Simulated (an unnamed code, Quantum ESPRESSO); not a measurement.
# MgRh (Pm-3m): faulty phonon inputs

What do faulty inputs do to a phonon run on MgRh (Pm-3m)?

Method: DFT PBEsol, scalar-relativistic, plane waves, GBRV ultrasoft pseudopotentials, in Quantum ESPRESSO 7.5.

### 1. Set-up

Symmetry: Pm-3m, No. 221, cubic system. The conventional cell has a = 3.081 Å, b = 3.081 Å, c = 3.081 Å, α = 90.00°, β = 90.00°, γ = 90.00°. Mg has 8 Rh at 2.67 Å nearest. Nearest to Rh lie 8 Mg at 2.67 Å. Farther neighbours are not listed.

Structure file:

```
Mg Rh
1.0
     3.08130    0.00000    0.00000
     0.00000    3.08130    0.00000
     0.00000    0.00000    3.08130
Mg Rh
1 1
Direct
  0.00000 0.00000 0.00000
  0.50000 0.50000 0.50000
```

### 2. Ground state

Perturbation theory inherits every error of the wavefunctions, so the threshold is set near the limit of the arithmetic. Occupations are smeared.

scf.in

```
&control
   calculation = 'scf'
   prefix = 'x'
   outdir = './tmp'
   pseudo_dir = './pseudo'
   tprnfor = .true.
   tstress = .true.
/
&system
   ibrav = 1
   celldm(1) = 5.82280671
   nat = 2
   ntyp = 2
   ecutwfc = 45.0
   ecutrho = 270.0
   occupations = 'smearing'
   smearing = 'mv'
   degauss = 0.02
/
&electrons
   conv_thr = 1.0d-12
   mixing_beta = 0.7
   electron_maxstep = 100
/
ATOMIC_SPECIES
 Mg     24.3050  Mg.upf
 Rh    102.9055  Rh.upf
ATOMIC_POSITIONS crystal
 Mg     0.000000000   0.000000000   0.000000000
 Rh     0.500000000   0.500000000   0.500000000
K_POINTS automatic
 12 12 12 0 0 0
```

Started as:

```bash
OMP_NUM_THREADS=1 mpirun -n 4 pw.x -nk 4 -in scf.in > scf.out
```

Output:

```text
[banners, grids, parts of the stress and lines that vanish by symmetry left out]
Program PWSCF v.7.5
     bravais-lattice index     =            1
     lattice parameter (alat)  =       5.8228  a.u.
[...]
kinetic-energy cutoff     =      45.0000  Ry
     charge density cutoff     =     270.0000  Ry
     scf convergence threshold =      1.0E-12
[...]
Exchange-correlation= SLA  PW   PSX  PSC
                           (   1   4  10   8   0   0   0)
[...]
48 Sym. Ops., with inversion, found
[...]
number of k points=    84  Marzari-Vanderbilt smearing, width (Ry)=  0.0200
[...]
End of self-consistent calculation
[...]
the Fermi energy is    13.3983 ev
!    total energy              =    -296.33381955 Ry
[...]
convergence has been achieved in  10 iterations
[...]
atom    1 type  1   force =     0.00000000    0.00000000    0.00000000
     atom    2 type  2   force =     0.00000000    0.00000000    0.00000000
     Total force =     0.000000     Total SCF correction =     0.000000
[...]
total   stress  (Ry/bohr**3)                   (kbar)     P=       -1.89
[...]
XML data file, charge density, pseudopotentials, collected wavefunctions

   JOB DONE.
```

Wall time 5.5 s (4 MPI ranks of Arm Neoverse V2, shared host).

Read from the output:

* volume per atom: 14.63 Å³
* pressure: -0.1890 GPa
* gap on the k-mesh: 0 eV

The cell stands at -0.19 GPa, close enough for phonons.

### 3. Zone-centre response

At q = 0 one unit cell holds all displacements; symmetry groups them into irreducible representations that are solved one by one. With smeared occupations no response to a homogeneous field can be asked.

ph.in

```
phonons
&inputph
   prefix = 'x'
   outdir = './tmp'
   fildyn = 'g.dyn'
   tr2_ph = 1.0d-18
   alpha_mix(1) = 0.4
   nmix_ph = 8
/
0.000000000 0.000000000 0.000000000
```

Started as:

```bash
OMP_NUM_THREADS=1 mpirun -n 4 ph.x -nk 4 -in ph.in > ph.out
```

Output:

```text
[banners, grids, parts of the stress and lines that vanish by symmetry left out]
[banner, memory and clock lines left out]
Program PHONON v.7.5

     ./tmp/x.save/

     IMPORTANT: XC functional enforced from input :
     Exchange-correlation= PBESOL
                           (   1   4  10   8   0   0   0)
     Any further DFT definition will be discarded
     Please, verify this is what you really want

     G-vector sticks info

     negative rho (up, down):  5.665E-02 0.000E+00
     Reading collected, re-writing distributed wavefunctions in ./tmp/

     Number and degeneracy of irreps per q-point
       N         xq(1)         xq(2)         xq(3)   N irreps
       1   0.000000000   0.000000000   0.000000000       2
        3   3

     Calculation of q =    0.0000000   0.0000000   0.0000000

     phonons

     bravais-lattice index     =            1
     lattice parameter (alat)  =       5.8228  a.u.
     unit-cell volume          =     197.4227 (a.u.)^3
     number of atoms/cell      =            2
     number of atomic types    =            2
     kinetic-energy cut-off    =      45.0000  Ry
     charge density cut-off    =     270.0000  Ry
     convergence threshold     =      1.0E-18
     beta                      =       0.4000
     number of iterations used =            8
     Exchange-correlation= PBESOL
                           (   1   4  10   8   0   0   0)

     celldm(1)=    5.82281  celldm(2)=    0.00000  celldm(3)=    0.00000
     celldm(4)=    0.00000  celldm(5)=    0.00000  celldm(6)=    0.00000

     crystal axes: (cart. coord. in units of alat)
               a(1) = (  1.0000  0.0000  0.0000 )
               a(2) = (  0.0000  1.0000  0.0000 )
               a(3) = (  0.0000  0.0000  1.0000 )

     reciprocal axes: (cart. coord. in units 2 pi/alat)
               b(1) = (  1.0000  0.0000  0.0000 )
               b(2) = (  0.0000  1.0000  0.0000 )
               b(3) = (  0.0000  0.0000  1.0000 )

     Atoms inside the unit cell:

     Cartesian axes

     site n.  atom      mass           positions (alat units)
        1  Mg     24.3050   tau(    1) = (    0.00000    0.00000    0.00000  )
        2  Rh    102.9055   tau(    2) = (    0.50000    0.50000    0.50000  )

     Computing dynamical matrix for
                    q = (   0.0000000   0.0000000   0.0000000 )

     49 Sym.Ops. (with q -> -q+G )

     G cutoff =  231.8829  (  14771 G-vectors)     FFT grid: ( 32, 32, 32)
     G cutoff =  154.5886  (   8121 G-vectors)  smooth grid: ( 25, 25, 25)

     number of k points=    84  Marzari-Vanderbilt smearing, width (Ry)=  0.0200
                       cart. coord. in units 2pi/alat
        k(    1) = (   0.0000000   0.0000000   0.0000000), wk =   0.0011574
        k(    2) = (   0.0000000   0.0000000   0.0833333), wk =   0.0069444
        k(    3) = (   0.0000000   0.0000000   0.1666667), wk =   0.0069444
        [... further k-points left out ...]

     PseudoPot. # 1 for Mg read from file:
     ./pseudo/Mg.upf
     Pseudo is Ultrasoft, Zval = 10.0
     Using radial grid of  821 points,  7 beta functions with:
                l(1) =   0
                l(2) =   0
                l(3) =   0
                l(4) =   1
                l(5) =   1
                l(6) =   2
                l(7) =   2
     Q(r) pseudized with  8 coefficients,  rinner =    1.200   1.200   1.200
                                                       1.200   1.200

     PseudoPot. # 2 for Rh read from file:
     ./pseudo/Rh.upf
     Pseudo is Ultrasoft + core correction, Zval = 15.0
     Using radial grid of  969 points,  7 beta functions with:
                l(1) =   0
                l(2) =   0
                l(3) =   1
                l(4) =   1
                l(5) =   2
                l(6) =   2
                l(7) =   2
     Q(r) pseudized with  8 coefficients,  rinner =    1.200   1.200   1.200
                                                       1.200   1.200

     Mode symmetry, O_h (m-3m)  point group:

     Atomic displacements:
     There are    2 irreducible representations

     Representation     1      3 modes -  To be done

     Representation     2      3 modes -  To be done

     Alpha used in Ewald sum =   2.6000

     negative rho (up, down):  5.665E-02 0.000E+00

     Representation #   1 modes #   1   2   3

     Self-consistent Calculation
      thresh= 1.000E-02 alpha_mix =  0.400 |ddv_scf|^2 =  8.723E-06
      thresh= 2.954E-04 alpha_mix =  0.400 |ddv_scf|^2 =  4.624E-07
      thresh= 6.800E-05 alpha_mix =  0.400 |ddv_scf|^2 =  1.030E-08
      thresh= 1.015E-05 alpha_mix =  0.400 |ddv_scf|^2 =  9.924E-11
      thresh= 9.962E-07 alpha_mix =  0.400 |ddv_scf|^2 =  8.395E-12
      thresh= 2.897E-07 alpha_mix =  0.400 |ddv_scf|^2 =  2.287E-13
      thresh= 4.782E-08 alpha_mix =  0.400 |ddv_scf|^2 =  2.205E-15
      thresh= 4.696E-09 alpha_mix =  0.400 |ddv_scf|^2 =  1.952E-16
      thresh= 1.397E-09 alpha_mix =  0.400 |ddv_scf|^2 =  2.900E-18
      thresh= 1.703E-10 alpha_mix =  0.400 |ddv_scf|^2 =  5.016E-21

     End of self-consistent calculation

     Convergence has been achieved

     Representation #   2 modes #   4   5   6

     Self-consistent Calculation
      thresh= 1.000E-02 alpha_mix =  0.400 |ddv_scf|^2 =  6.488E-06
      thresh= 2.547E-04 alpha_mix =  0.400 |ddv_scf|^2 =  9.836E-07
      thresh= 9.918E-05 alpha_mix =  0.400 |ddv_scf|^2 =  3.811E-08
      thresh= 1.952E-05 alpha_mix =  0.400 |ddv_scf|^2 =  5.984E-10
      thresh= 2.446E-06 alpha_mix =  0.400 |ddv_scf|^2 =  1.634E-11
      thresh= 4.043E-07 alpha_mix =  0.400 |ddv_scf|^2 =  2.789E-12
      thresh= 1.670E-07 alpha_mix =  0.400 |ddv_scf|^2 =  1.920E-14
      thresh= 1.386E-08 alpha_mix =  0.400 |ddv_scf|^2 =  4.892E-17
      thresh= 6.995E-10 alpha_mix =  0.400 |ddv_scf|^2 =  5.115E-18
      thresh= 2.262E-10 alpha_mix =  0.400 |ddv_scf|^2 =  9.348E-21

     End of self-consistent calculation

     Convergence has been achieved

     Number of q in the star =    1
     List of q in the star:
          1   0.000000000   0.000000000   0.000000000

     Diagonalizing the dynamical matrix

     q = (    0.000000000   0.000000000   0.000000000 )

 **************************************************************************
     freq (    1) =      -0.434073 [THz] =     -14.479125 [cm-1]
     freq (    2) =      -0.434073 [THz] =     -14.479125 [cm-1]
     freq (    3) =      -0.434073 [THz] =     -14.479125 [cm-1]
     freq (    4) =       8.566652 [THz] =     285.752744 [cm-1]
     freq (    5) =       8.566652 [THz] =     285.752744 [cm-1]
     freq (    6) =       8.566652 [THz] =     285.752744 [cm-1]
 **************************************************************************

     Mode symmetry, O_h (m-3m)  point group:

     freq (   1-   3) =        -14.5  [cm-1]   --> T_1u G_15  G_4- I
     freq (   4-   6) =        285.8  [cm-1]   --> T_1u G_15  G_4- I
```

Run time: 76 s. Hardware: 4 MPI ranks; 5 min of CPU time.

Numbers from this step:

```
largest acoustic frequency at the zone centre before the sum rule : -14.48 cm⁻¹
highest optical zone-centre mode (no LO-TO term)                  : 285.8 cm⁻¹
lowest optical zone-centre mode                                   : 285.8 cm⁻¹
```

The acoustic modes at Γ come out as far as 14.5 cm⁻¹ from zero, where they should vanish, a sizeable error of basis and grid or of the response kernel of this functional.

### 4. Linear response at Γ: a field response of a metal

A fault is put into the input on purpose.

It starts from a fresh copy of the ground state of step 2.

ph.in: that of step 3 with these lines changed.

```diff
@@ -4,4 +4,5 @@
    outdir = './tmp'
-   fildyn = 'g.dyn'
+   fildyn = 'b.dyn'
    tr2_ph = 1.0d-18
+   epsil = .true.
    alpha_mix(1) = 0.4
```

Output:

```text
[banner, memory and clock lines left out]
Program PHONON v.7.5

     ./tmp/x.save/

     IMPORTANT: XC functional enforced from input :
     Exchange-correlation= PBESOL
                           (   1   4  10   8   0   0   0)
     Any further DFT definition will be discarded
     Please, verify this is what you really want

     G-vector sticks info

     negative rho (up, down):  5.665E-02 0.000E+00
     Reading collected, re-writing distributed wavefunctions in ./tmp/

 %%%%%%%%%%%%%%%%%%%%%%%%%%%%%%%%%%%%%%%%%%%%%%%%%%%%%%%%%%%%%%%%%%%%%%%%%%%%%%
     Error in routine phq_readin (1):
     no elec. field with metals
 %%%%%%%%%%%%%%%%%%%%%%%%%%%%%%%%%%%%%%%%%%%%%%%%%%%%%%%%%%%%%%%%%%%%%%%%%%%%%%

     stopping ...
[abort message of the MPI launcher left out]
[abort message of the MPI launcher left out]
```

It took 1 s on 4 MPI ranks.

The program refused the input: “Error in routine phq_readin (1): no elec. field with metals”.

The fault: a field response of a metal.

A metal screens a static field, so ε∞ and Born charges aren't defined; the key has to go.

### 5. Summary of results

* A field response of a metal (ph.x): refused: Error in routine phq_readin (1): no elec. field with metals

An error message ends the chain for a field response of a metal.

[Host names and launcher messages were left out of these logs when they were recorded.]

[Logs are printed without paths, hosts, clocks, repeated set-up lines and the standing remarks that a program may print on its own settings, such as how far it seeks lower states.]

[Hosts, paths, dates, database ids (printed as entryN), source tags and the programs' standing remarks are cut or masked in the printed files.]
